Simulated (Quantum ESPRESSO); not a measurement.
## MnNi3: which magnetic order is lowest

Does MnNi3 prefer parallel or opposed moments, or none?

Program: Quantum ESPRESSO 7.5. Level of theory: PBE; plane waves with GBRV 1.5 PBE potentials, no spin-orbit coupling. Results are calculated unless marked as measured.

### 1. The starting structure

The structure is cubic, space group Pm-3m (No. 221). The conventional cell has a = 3.593 Å, b = 3.593 Å, c = 3.593 Å, α = 90.00°, β = 90.00°, γ = 90.00°. Nearest to Mn lie 12 Ni at 2.54 Å. Nearest to Ni lie 4 Mn at 2.54 Å and 8 Ni at 2.54 Å. Farther neighbours are not listed.

As a file:

```cif
data_structure
_symmetry_space_group_name_H-M 'Pm-3m'
_symmetry_Int_Tables_number 221
_cell_length_a 3.5930
_cell_length_b 3.5930
_cell_length_c 3.5930
_cell_angle_alpha 90.000
_cell_angle_beta 90.000
_cell_angle_gamma 90.000
_cell_volume 46.38
loop_
_atom_site_label
_atom_site_type_symbol
_atom_site_symmetry_multiplicity
_atom_site_Wyckoff_symbol
_atom_site_fract_x
_atom_site_fract_y
_atom_site_fract_z
_atom_site_occupancy
Mn1 Mn 1 a 0.00000 0.00000 0.00000 1
Ni1 Ni 3 c 0.00000 0.50000 0.50000 1
```

The cell comes from the Crystallography Open Database.

### 2. Start 1: ferro ++++

The signs are those of the starting moments on the seeded atoms, the atoms that are given a moment.

Contents of pw.in:

```
&CONTROL
  calculation = 'scf'
  prefix = 'pwscf'
  outdir = './tmp'
  pseudo_dir = './pseudo'
  disk_io = 'nowf'
/
&SYSTEM
  ibrav = 0
  celldm(1) = 8
  nat = 4
  ntyp = 2
  ecutwfc = 40
  ecutrho = 280
  nbnd = 48
  occupations = 'smearing'
  smearing = 'fd'
  degauss = 0.00367493
  nspin = 2
  starting_magnetization(1) = 0.2333
  starting_magnetization(2) = 0.0556
/
&ELECTRONS
  conv_thr = 8d-09
  electron_maxstep = 150
  mixing_beta = 0.3
/
ATOMIC_SPECIES
Mn     54.9380 mn_pbe_v1.5.uspp.F.UPF
Ni     58.6934 ni_pbe_v1.4.uspp.F.UPF
CELL_PARAMETERS alat
   0.8487232457225    0.0000000000000    0.0000000000000
   0.0000000000000    0.8487232457225    0.0000000000000
   0.0000000000000    0.0000000000000    0.8487232457225
ATOMIC_POSITIONS crystal
Mn      0.0000000000    0.0000000000    0.0000000000
Ni      0.0000000000    0.5000000000    0.5000000000
Ni      0.5000000000    0.0000000000    0.5000000000
Ni      0.5000000000    0.5000000000    0.0000000000
K_POINTS automatic
8 8 8 0 0 0
```

Command:

```sh
> OMP_NUM_THREADS=1 mpirun -n 2 pw.x -nk 2 -in pw.in > pw.out
```

The program printed:

```text
Program PWSCF v.7.5 starts

     Message from routine setup:
     using ibrav=0 with symmetry is DISCOURAGED, use correct ibrav instead

     K-points division:     npool     =       2
     Subspace diagonalization in iterative solution of the eigenvalue problem:

     G-vector sticks info
     --------------------
     sticks:   dense  smooth     PW     G-vecs:    dense   smooth      PW
     Sum        1033     593    185                24837    10779    1935

     Using Slab Decomposition

     bravais-lattice index     =            0
     lattice parameter (alat)  =       8.0000  a.u.
     unit-cell volume          =     313.0172 (a.u.)^3
     number of atoms/cell      =            4
     number of atomic types    =            2
     number of electrons       =        69.00
     number of Kohn-Sham states=           48
     kinetic-energy cutoff     =      40.0000  Ry
     charge density cutoff     =     280.0000  Ry
     scf convergence threshold =      8.0E-09
     mixing beta               =       0.3000
     number of iterations used =            8  plain     mixing
     Exchange-correlation=  SLA  PW   PBX  PBC
                           (   1   4   3   4   0   0   0)

     celldm(1)=   8.000000  celldm(2)=   0.000000  celldm(3)=   0.000000
     celldm(4)=   0.000000  celldm(5)=   0.000000  celldm(6)=   0.000000

     crystal axes: (cart. coord. in units of alat)
               a(1) = (   0.848723   0.000000   0.000000 )
               a(2) = (   0.000000   0.848723   0.000000 )
               a(3) = (   0.000000   0.000000   0.848723 )

     reciprocal axes: (cart. coord. in units 2 pi/alat)
               b(1) = (  1.178240  0.000000  0.000000 )
               b(2) = (  0.000000  1.178240  0.000000 )
               b(3) = (  0.000000  0.000000  1.178240 )

     PseudoPot. # 1 for Mn read from file:
     mn_pbe_v1.5.uspp.F.UPF
     Pseudo is Ultrasoft + core correction, Zval = 15.0
     Generated by new atomic code, or converted to UPF format
     Using radial grid of  859 points,  6 beta functions with:
                l(1) =   0
                l(2) =   0
                l(3) =   1
                l(4) =   1
                l(5) =   2
                l(6) =   2
     Q(r) pseudized with  8 coefficients,  rinner =    0.950   0.950   0.950
                                                       0.950   0.950

     PseudoPot. # 2 for Ni read from file:
     ni_pbe_v1.4.uspp.F.UPF
     Pseudo is Ultrasoft + core correction, Zval = 18.0
     Generated by new atomic code, or converted to UPF format
     Using radial grid of  865 points,  6 beta functions with:
                l(1) =   0
                l(2) =   0
                l(3) =   1
                l(4) =   1
                l(5) =   2
                l(6) =   2
     Q(r) pseudized with 10 coefficients,  rinner =    0.980   0.980   0.980
                                                       0.980   0.980

     atomic species   valence    mass     pseudopotential
     Mn               15.00    54.93800     Mn( 1.00)
     Ni               18.00    58.69340     Ni( 1.00)

     Starting magnetic structure
     atomic species   magnetization
     Mn              0.233
     Ni              0.056

     48 Sym. Ops., with inversion, found

   Cartesian axes

     site n.     atom                  positions (alat units)
         1        Mn     tau(   1) = (   0.0000000   0.0000000   0.0000000  )
         2        Ni     tau(   2) = (   0.0000000   0.4243616   0.4243616  )
         3        Ni     tau(   3) = (   0.4243616   0.0000000   0.4243616  )
         4        Ni     tau(   4) = (   0.4243616   0.4243616   0.0000000  )

     number of k points=    35  Fermi-Dirac smearing, width (Ry)=  0.0037
                       cart. coord. in units 2pi/alat
        k(    1) = (   0.0000000   0.0000000   0.0000000), wk =   0.0019531
        k(    2) = (   0.0000000   0.0000000   0.1472800), wk =   0.0117188
        k(    3) = (   0.0000000   0.0000000   0.2945601), wk =   0.0117188
        k(    4) = (   0.0000000   0.0000000   0.4418401), wk =   0.0117188
        k(    5) = (   0.0000000   0.0000000  -0.5891202), wk =   0.0058594
        [... 30 further k-points ...]

     Dense  grid:    24837 G-vectors     FFT dimensions: (  40,  40,  40)

     Smooth grid:    10779 G-vectors     FFT dimensions: (  27,  27,  27)

     Check: negative core charge=   -0.000039
     Generating pointlists ...
     new r_m :   0.2476 (alat units)  1.9805 (a.u.) for type    1
     new r_m :   0.2476 (alat units)  1.9805 (a.u.) for type    2

     Initial potential from superposition of free atoms

     starting charge      62.4999, renormalised to      69.0000
     Starting wfcs are   52 randomized atomic wfcs

     Self-consistent Calculation

     iteration #  1     ecut=    40.00 Ry     beta= 0.30
     Davidson diagonalization with overlap
     ethr =  1.00E-02,  avg # of iterations =  3.8

     total energy              =   -1217.72750770 Ry
     estimated scf accuracy    <      96.03704633 Ry

     total magnetization       =     2.14 Bohr mag/cell
     absolute magnetization    =     2.15 Bohr mag/cell

     iteration #  2     ecut=    40.00 Ry     beta= 0.30
     Davidson diagonalization with overlap
     ethr =  1.00E-02,  avg # of iterations =  3.0

     total energy              =   -1237.31603017 Ry
     estimated scf accuracy    <      42.24412109 Ry

     total magnetization       =     0.25 Bohr mag/cell
     absolute magnetization    =     0.29 Bohr mag/cell

     iteration #  3     ecut=    40.00 Ry     beta= 0.30
     Davidson diagonalization with overlap
     ethr =  1.00E-02,  avg # of iterations =  3.1

     total energy              =   -1240.42882997 Ry
     estimated scf accuracy    <       2.87017607 Ry

     total magnetization       =     5.17 Bohr mag/cell
     absolute magnetization    =     5.36 Bohr mag/cell

     [... further iterations left out ...]

     iteration # 17     ecut=    40.00 Ry     beta= 0.30
     Davidson diagonalization with overlap
     ethr =  2.98E-08,  avg # of iterations =  2.2

     negative rho (up, down):  0.000E+00 1.095E-04

     total energy              =   -1241.07309923 Ry
     estimated scf accuracy    <       0.00000991 Ry

     total magnetization       =     5.07 Bohr mag/cell
     absolute magnetization    =     5.51 Bohr mag/cell

     iteration # 18     ecut=    40.00 Ry     beta= 0.30
     Davidson diagonalization with overlap
     ethr =  1.44E-08,  avg # of iterations =  1.0

     negative rho (up, down):  0.000E+00 1.092E-04

     total energy              =   -1241.07310043 Ry
     estimated scf accuracy    <       0.00000045 Ry

     total magnetization       =     5.07 Bohr mag/cell
     absolute magnetization    =     5.51 Bohr mag/cell

     iteration # 19     ecut=    40.00 Ry     beta= 0.30
     Davidson diagonalization with overlap
     ethr =  6.59E-10,  avg # of iterations =  1.1

     negative rho (up, down):  0.000E+00 1.092E-04

     total energy              =   -1241.07310054 Ry
     estimated scf accuracy    <       0.00000004 Ry

     total magnetization       =     5.06 Bohr mag/cell
     absolute magnetization    =     5.51 Bohr mag/cell

     iteration # 20     ecut=    40.00 Ry     beta= 0.30
     Davidson diagonalization with overlap
     ethr =  5.14E-11,  avg # of iterations =  1.0

     negative rho (up, down):  0.000E+00 1.090E-04

     Magnetic moment per site  (integrated on atomic sphere of radius R)
     atom   1 (R=0.248)  charge= 13.3499  magn=  3.2684
     atom   2 (R=0.248)  charge= 16.8069  magn=  0.6122
     atom   3 (R=0.248)  charge= 16.8069  magn=  0.6122
     atom   4 (R=0.248)  charge= 16.8069  magn=  0.6122

     End of self-consistent calculation

     [... lines left out ...]
     the Fermi energy is    16.9904 ev

!    total energy              =   -1241.07310059 Ry
     estimated scf accuracy    <          5.5E-09 Ry
     smearing contrib. (-TS)   =      -0.00208266 Ry
     internal energy E=F+TS    =   -1241.07101793 Ry

     The total energy is F=E-TS. E is the sum of the following terms:
     one-electron contribution =    -686.58503774 Ry
     hartree contribution      =     384.79365444 Ry
     xc contribution           =    -133.31139807 Ry
     ewald contribution        =    -805.96823655 Ry

     total magnetization       =     5.06 Bohr mag/cell
     absolute magnetization    =     5.51 Bohr mag/cell

     convergence has been achieved in  20 iterations

=------------------------------------------------------------------------------=
   JOB DONE.
=------------------------------------------------------------------------------=
```

Wall time 62 s (2 MPI ranks of Arm Neoverse V2, shared host); peak memory 0.27 GiB; 2.1 min of CPU time.

Spin moment in the atom's sphere by atom:

```
atom  spin moment in the atom's sphere (μB)
 Mn1                                   3.27
 Ni2                                   0.61
 Ni3                                   0.61
 Ni4                                   0.61
```

Read from the output:

| Item | Value |
| --- | --- |
| smearing term TS | 0.02834 eV |
| magnetization | 5.064 μB |
| absolute magnetization | 5.513 μB |
| final state | ferromagnetic |

Spin density in the ac plane at fractional y = 0.000, with atoms of Mn and Ni within 0.2 Å of it.

Values in e/Å³, 14 rows by 14 columns, each cell a mean:
```
4.5 3.1 1.0 0.3 0.1 0.0 0.0 0.0 0.0 0.0 0.1 0.4 1.6 3.6
2.1 1.3 0.5 0.2 0.1 0.0 0.0 0.0 0.0 0.0 0.1 0.2 0.7 1.6
0.5 0.4 0.2 0.1 0.0 0.0 0.0 0.0 0.0 0.0 0.0 0.1 0.2 0.4
0.1 0.1 0.1 0.0 0.0 0.0 0.0 0.0 0.0 0.0 0.0 0.0 0.1 0.1
0.0 0.0 0.0 0.0 0.0 0.0 0.1 0.2 0.1 0.0 0.0 0.0 0.0 0.0
0.0 0.0 0.0 0.0 0.0 0.1 0.5 1.1 0.4 0.1 0.0 0.0 0.0 0.0
0.0 0.0 0.0 0.0 0.1 0.4 1.4 2.0 1.1 0.2 0.0 0.0 0.0 0.0
0.0 0.0 0.0 0.0 0.0 0.2 0.7 1.4 0.5 0.1 0.0 0.0 0.0 0.0
0.0 0.0 0.0 0.0 0.0 0.0 0.2 0.4 0.1 0.0 0.0 0.0 0.0 0.0
0.1 0.1 0.0 0.0 0.0 0.0 0.0 0.1 0.0 0.0 0.0 0.0 0.1 0.1
0.3 0.3 0.1 0.1 0.0 0.0 0.0 0.0 0.0 0.0 0.0 0.1 0.2 0.3
1.4 0.9 0.4 0.1 0.0 0.0 0.0 0.0 0.0 0.0 0.1 0.2 0.5 1.0
4.0 2.6 0.9 0.3 0.1 0.0 0.0 0.0 0.0 0.0 0.1 0.4 1.3 3.1
5.1 4.0 1.4 0.3 0.1 0.0 0.0 0.0 0.0 0.0 0.1 0.5 2.1 4.5
```
Columns run along a (3.6 Å), rows up along c (3.6 Å). Atoms in or near the plane, at fractional coordinates: Mn at (0.00, 0.00), Ni at (0.50, 0.50).

Valence density in the ac plane at fractional y = 0.000, with atoms of Mn and Ni within 0.2 Å of it. It is the smooth field of the valence electrons, not physical close to the nuclei.

Values in e/Å³, 14 rows by 14 columns, each cell a mean:
```
17 14  4  1  0  0  0  0  0  0  0  1  7 16
 9  6  2  1  0  0  0  0  0  0  0  1  3  7
 2  1  1  0  0  0  0  0  0  0  0  0  1  1
 0  0  0  0  0  1  1  1  1  0  0  0  0  0
 0  0  0  0  1  2  4  6  4  1  0  0  0  0
 0  0  0  0  1  7 21 28 17  4  1  0  0  0
 0  0  0  0  2 12 33 38 28  6  1  0  0  0
 0  0  0  0  1  8 25 33 21  4  1  0  0  0
 0  0  0  0  1  3  8 12  7  2  1  0  0  0
 0  0  0  0  0  1  1  2  1  1  0  0  0  0
 1  1  0  0  0  0  0  0  0  0  0  0  1  1
 6  4  1  0  0  0  0  0  0  0  0  1  2  4
16 12  4  1  0  0  0  0  0  0  0  1  6 14
11 16  6  1  0  0  0  0  0  0  0  2  9 17
```
Columns run along a (3.6 Å), rows up along c (3.6 Å). Atoms in or near the plane, at fractional coordinates: Mn at (0.00, 0.00), Ni at (0.50, 0.50).

(Continued in part 2 of 2.)

[Logs and program files are shortened in this print: banners, set-up blocks, solver, clock and traceback lines can be left out without a mark of their own.]

[Logs are printed without paths, hosts, clocks, repeated set-up lines and the standing remarks that a program may print on its own settings, such as how far it seeks lower states.]

[Hosts, paths, dates, database ids (printed as entryN), source tags and the programs' standing remarks are cut or masked in the printed files.]

[Where a cell is said to come from a database of computed structures, the database is the Materials Project.]
